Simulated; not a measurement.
# Mo (Im-3m, 1 atom in the cell): converging a phonon calculation, part 2 of 2

Aim: how dense must the meshes and how high the cutoff be for the phonons of Mo (Im-3m, 1 atom in the cell)?

DFT PBEsol, scalar-relativistic, plane waves, PAW.

So far, highest frequency on the path or at a solved wavevector (cm⁻¹): step 3 (phonons on a q mesh) 269; step 4 (q mesh 2×2×2) 269; step 6 (k-mesh 24×24×24, q mesh 6×6×6) 269; step 10 (k-mesh 16×16×16, q mesh 2×2×2) 269; step 12 (k-mesh 30×30×30, q mesh 2×2×2) 271. The relaxed cell has a = 3.130 Å (conventional setting).

## (13) Side by side (continued)

The runs together. The phonon density of states by wavenumber; read off at these points; values in 1/cm⁻¹/cell:

| wavenumber (cm⁻¹) | 16×16×16 | 20×20×20 | 30×30×30 |
| --- | --- | --- | --- |
| 2 | 0 | 0 | 0 |
| 8 | 1.0e-5 | 1.0e-5 | 1.0e-5 |
| 18 | 5.0e-5 | 5.0e-5 | 7.0e-5 |
| 22 | 1.1e-4 | 1.1e-4 | 1.3e-4 |
| 32 | 2.6e-4 | 2.4e-4 | 3.1e-4 |
| 38 | 3.6e-4 | 3.4e-4 | 4.1e-4 |
| 48 | 5.8e-4 | 5.5e-4 | 6.8e-4 |
| 52 | 7.3e-4 | 6.8e-4 | 8.5e-4 |
| 58 | 9.0e-4 | 8.5e-4 | 0.00104 |
| 68 | 0.00127 | 0.00119 | 0.00147 |
| 72 | 0.00149 | 0.00141 | 0.00176 |
| 82 | 0.00203 | 0.00192 | 0.00239 |
| 88 | 0.00233 | 0.0022 | 0.00277 |
| 98 | 0.00308 | 0.0029 | 0.00367 |
| 102 | 0.00351 | 0.00333 | 0.00425 |
| 108 | 0.00401 | 0.00378 | 0.00487 |
| 118 | 0.00519 | 0.00491 | 0.00646 |
| 122 | 0.00593 | 0.00562 | 0.00746 |
| 132 | 0.00775 | 0.00736 | 0.0102 |
| 138 | 0.00895 | 0.00852 | 0.0122 |
| 148 | 0.0123 | 0.0117 | 0.0204 |
| 152 | 0.0149 | 0.0141 | 0.0225 |
| 162 | 0.0230 | 0.0241 | 0.0280 |
| 168 | 0.0253 | 0.0350 | 0.0307 |
| 172 | 0.0283 | 0.0436 | 0.0238 |
| 178 | 0.0330 | 0.0286 | 0.0225 |
| 182 | 0.0300 | 0.0266 | 0.0224 |
| 188 | 0.0274 | 0.0262 | 0.0228 |
| 198 | 0.0297 | 0.0273 | 0.0252 |
| 202 | 0.0253 | 0.0215 | 0.0199 |
| 212 | 0.0173 | 0.0173 | 0.0154 |
| 218 | 0.0161 | 0.0167 | 0.0146 |
| 222 | 0.0157 | 0.017 | 0.0144 |
| 232 | 0.0196 | 0.0198 | 0.0182 |
| 238 | 0.0215 | 0.0188 | 0.0201 |
| 248 | 0.0204 | 0.0176 | 0.0192 |
| 252 | 0.0256 | 0.0190 | 0.0237 |
| 262 | 0.0116 | 0.0140 | 0.0120 |
| 268 | 0.00376 | 0.00547 | 0.00657 |

The runs together, line C_V. Table of C_V by temperature; values in J/mol-atom/K:

| temperature (K) | 16×16×16 = 20×20×20 | 30×30×30 |
| --- | --- | --- |
| 0 | 0 | 0 |
| 50 | 3.95 | 4.34 |
| 100 | 13.8 | 14.2 |
| 150 | 18.8 | 19.1 |
| 200 | 21.2 | 21.4 |
| 250 | 22.5 | 22.6 |
| 300 | 23.2 | 23.2 |
| 350 | 23.6 | 23.7 |
| 400 | 23.9 | 24.0 |
| 450 | 24.1 | 24.2 |
| 500 | 24.3 | 24.3 |
| 550 | 24.4 | 24.4 |
| 600 | 24.5 | 24.5 |
| 650 | 24.6 | 24.6 |
| 700 | 24.6 | 24.6 |
| 750 | 24.6 | 24.7 |
| 800 | 24.7 | 24.7 |
| 850 | 24.7 | 24.7 |
| 900 | 24.7 | 24.7 |
| 950 | 24.8 | 24.8 |
| 1000 | 24.8 | 24.8 |

## (14) Another cutoff, cutoff 170 eV, q mesh 2×2×2

The cutoff is set to 170 eV on a small fixed q mesh.

input.yaml reads:

```yaml
crystal:
  lattice:
    - [-1.5649913637, 1.5649913637, 1.5649913637]
    - [1.5649913637, -1.5649913637, 1.5649913637]
    - [1.5649913637, 1.5649913637, -1.5649913637]
  atoms:
    - { symbol: Mo, position: [0.0, 0.0, 0.0] }
kpoints:
  mp_grid: { grid: [20, 20, 20] }
hamiltonian:
  xc: pbesol
scf:
  occupations: { method: methfessel_paxton, width: 0.2 }
output:
  eigenvalues: true
phonons:
  method: dfpt
  qmesh: [2, 2, 2]
  temperatures: { t_max: 1000, t_step: 50 }
  qpath:
    path:
      - [[0.0, 0.0, 0.0], [0.5, -0.5, 0.5], [0.0, 0.0, 0.5], [0.0, 0.0, 0.0], [0.25, 0.25, 0.25], [0.5, -0.5, 0.5]]
      - [[0.25, 0.25, 0.25], [0.0, 0.0, 0.5]]
    npoints: 10
basis:
  ecutwfc: 170
```

Run with:

```bash
dft run input.yaml --threads 4 --pin off --max-ram 7168MiB --backend cpu --events-out ev --progress --plain --runs-dir out
```

Run time: 7.5 s. Hardware: 4 threads of Arm Neoverse V2, shared host; peak memory 0.79 GiB; 25 s of CPU time.

The run finished; it serves as a test, and its numbers are not taken as the result.

## (15) Another cutoff, cutoff 230 eV, q mesh 2×2×2

The cutoff is set to 230 eV on a small fixed q mesh.

input.yaml: that of step 14 with these lines changed.

```diff
@@ -25,2 +25,2 @@
 basis:
-  ecutwfc: 170
+  ecutwfc: 230
```

Run time: 9.4 s. Hardware: 4 threads; peak memory 0.79 GiB.

The run finished; it serves as a test, and its numbers are not taken as the result.

## (16) Another cutoff, cutoff 290 eV, q mesh 2×2×2

The cutoff is set to 290 eV on a small fixed q mesh.

input.yaml: that of step 15 with these lines changed.

```diff
@@ -25,2 +25,2 @@
 basis:
-  ecutwfc: 230
+  ecutwfc: 290
```

Run time: 11 s. Hardware: 4 threads; peak memory 0.86 GiB.

The run finished; it serves as a test, and its numbers are not taken as the result.

## (17) Another cutoff, cutoff 360 eV, q mesh 2×2×2

The cutoff is set to 360 eV on a small fixed q mesh.

input.yaml: that of step 16 with these lines changed.

```diff
@@ -25,2 +25,2 @@
 basis:
-  ecutwfc: 290
+  ecutwfc: 360
```

Run time: 14 s. Hardware: 4 threads; peak memory 0.97 GiB; 50 s of CPU time.

Frequencies (cm⁻¹) solved at each irreducible wavevector; negative means imaginary. Frequencies by wavevector, by row:

| q in reciprocal lattice units | star | mode 1 | mode 2 | mode 3 |
| --- | --- | --- | --- | --- |
| 0 0 0 | 1 | 0 | 0 | 0 |
| 0 0 -0.5 | 6 | 164.4 | 198.7 | 269.1 |
| -0.5 -0.5 -0.5 | 1 | 175.2 | 175.2 | 175.2 |

Against step 4 (now cutoff 360 eV), the highest frequency on the path or at a solved wavevector stays at 269 cm⁻¹.

## (18) Another cutoff, cutoff 550 eV, q mesh 2×2×2

The cutoff is set to 550 eV on a small fixed q mesh.

input.yaml: that of step 17 with these lines changed.

```diff
@@ -25,2 +25,2 @@
 basis:
-  ecutwfc: 360
+  ecutwfc: 550
```

Run time: 24 s. Hardware: 4 threads; peak memory 1.3 GiB.

## (19) What came out

* mean frequency, q mesh 2×2×2: 192 cm⁻¹
* mean frequency, q mesh 3×3×3: 196 cm⁻¹
* mean frequency, q mesh 6×6×6: 193 cm⁻¹
* lowest mode on the q mesh (acoustic modes at Γ apart), k-mesh 6×6×6: 152 cm⁻¹
* lowest mode on the q mesh (acoustic modes at Γ apart), k-mesh 10×10×10: -115 cm⁻¹
* lowest mode on the q mesh (acoustic modes at Γ apart), k-mesh 16×16×16: 158 cm⁻¹
* lowest mode on the q mesh (acoustic modes at Γ apart), k-mesh 20×20×20: 164 cm⁻¹
* lowest mode on the q mesh (acoustic modes at Γ apart), k-mesh 30×30×30: 146 cm⁻¹
* lowest mode on the q mesh (acoustic modes at Γ apart), cutoff 170 eV: -210 cm⁻¹
* lowest mode on the q mesh (acoustic modes at Γ apart), cutoff 230 eV: 169 cm⁻¹
* lowest mode on the q mesh (acoustic modes at Γ apart), cutoff 290 eV: 166 cm⁻¹
* lowest mode on the q mesh (acoustic modes at Γ apart), cutoff 360 eV: 164 cm⁻¹
* lowest mode on the q mesh (acoustic modes at Γ apart), cutoff 550 eV: 164 cm⁻¹

What this shows: Over the whole q mesh series, coarse runs included, the mean frequency runs from 191.6 to 195.5 cm⁻¹; from 4×4×4 on it stays within 1.2 cm⁻¹ of the finest run (6×6×6), against a tolerance of 1.9. The k mesh changes along this series too, so part of the change is its. Over the whole k mesh series, coarse runs included, the lowest mode on the q mesh (acoustic modes at Γ apart) runs from -114.8 to 164.4 cm⁻¹; the two finest runs still differ by up to 18.8 cm⁻¹ in a solved mode, so convergence is not shown. Over the whole cutoff series, coarse runs included, the lowest mode on the q mesh (acoustic modes at Γ apart) runs from -209.9 to 168.9 cm⁻¹; from 360 eV on all solved modes stay within 0.1 cm⁻¹ of the finest run (550 eV), against a tolerance of 2.7. All runs share the cell relaxed at the base settings, which is not exactly at rest under another k mesh or cutoff. With no gap, or one that is small against the smearing, the frequencies hang on the k mesh and the smearing, most of all near Kohn anomalies. A phonon run warned that its eigensolver left some bands unconverged in a pass. These are harmonic frequencies at zero temperature: anharmonic shifts, linewidths and thermal expansion are left out.

[Logs are printed without paths, hosts, clocks, repeated set-up lines and the standing remarks that a program may print on its own settings, such as how far it seeks lower states.]

[Hosts, paths, dates, database ids (printed as entryN), source tags and the programs' standing remarks are cut or masked in the printed files.]
